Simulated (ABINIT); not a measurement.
LiTaO3 (R3c), treated twice.

Symmetry: R3c, No. 161, trigonal system. Conventional cell: a = 5.154 Å, b = 5.154 Å, c = 13.783 Å, α = 90.00°, β = 90.00°, γ = 120.00°. Nearest to Li lie 6 O at 2.04 to 2.31 Å. Nearest to Ta lie 6 O at 1.91 to 2.07 Å. Nearest to O lie 2 Ta at 1.91 to 2.07 Å and 2 Li at 2.04 to 2.31 Å. Farther neighbours and most contacts between anions are not listed.

```xyz
10
Lattice="2.5770 1.4878 4.5943 -2.5770 1.4878 4.5943 0.0000 -2.9757 4.5943" Properties=species:S:1:pos:R:3 pbc="T T T"
Li    0.0000    0.0000    3.8703
Li    0.0000    0.0000   10.7618
Ta    0.0000    0.0000    0.0124
Ta    0.0000    0.0000    6.9039
O    -0.6299   -1.4430    5.5564
O     1.5647    0.1760    5.5564
O    -0.9348    1.2670    5.5564
O    -1.6422   -0.2208    7.8536
O     0.6299    1.5326    7.8536
O     1.0123   -1.3118    7.8536
```

The cell and positions come from the Crystallography Open Database and are kept as given unless a step says otherwise. Spin-orbit coupling is left out unless a run names it.

The first (ABINIT, G0W0 on LDA, norm-conserving files, 2×2×2 mesh, 104 bands, screening to 106.1 eV, Godby-Needs plasmon pole) moved the gap on the mesh from 3.82 eV to 5.89 eV.

What gap does the second give (ABINIT, evGW on LDA, norm-conserving files, 2×2×2 mesh, 104 bands, screening to 106.1 eV, Godby-Needs plasmon pole, carried to self-consistency)?

6.70 eV, that is +0.81 eV from the first. Updating W too weakens the screening and widens the gap further.

The 2×2×2 mesh is coarse for this cell, which bears on the long-range parts of exchange and screening.

In the updated screening the q = 0 part is built from Kohn-Sham bands under a rigid shift, the other q from the quasiparticle levels.

Measured cost of this study's runs, whether or not they are used above (ABINIT, LDA, LiTaO3, 10 atoms, cutoff 36 Ha), all on 4 MPI ranks of Arm Neoverse V1, shared host:

| run | k-mesh | bands | screening cutoff | frequencies | runs | wall time |
| --- | --- | --- | --- | --- | --- | --- |
| SCF | 6×6×6 | – | – | – | 1 | 3.3 min |
| states at fixed density | 2×2×2 | 114 | – | – | 1 | 38 s |
| screening | 2×2×2 | 104 | 3.9 Ha | plasmon pole | 1 | 41 s |
| G0W0 self-energy | 2×2×2 | 104 | 3.9 Ha | plasmon pole | 1 | 5.6 s |
| screening, one cycle | 2×2×2 | 104 | 3.9 Ha | plasmon pole | 6 | 13 to 32 s each |
| evGW self-energy, one cycle | 2×2×2 | 104 | 3.9 Ha | plasmon pole | 3 | 86 to 93 s each |

Each time is that of one step. Some steps read the files of earlier runs, which need not all be listed here.

[Paths, hosts, dates, memory and timing lines, banners, echoed tables and standing remarks are left out of the program output.]

[Logs are printed without paths, hosts, clocks, repeated set-up lines and the standing remarks that a program may print on its own settings, such as how far it seeks lower states.]

[Runs of the session that timed out or met a known fault of the program may be left out.]

[Hosts, paths, dates, database ids (printed as entryN), source tags and the programs' standing remarks are cut or masked in the printed files.]

[G0W0 gaps are taken among the corrected bands and points alone; a level outside them can change the order at an edge.]

[Where the unnamed code stands beside ABINIT at settings called matched, ABINIT's density can come from a denser mesh and the files from another edition; pairs whose starting gaps differed by over 0.03 eV were left out, so agreement reads better than it is.]
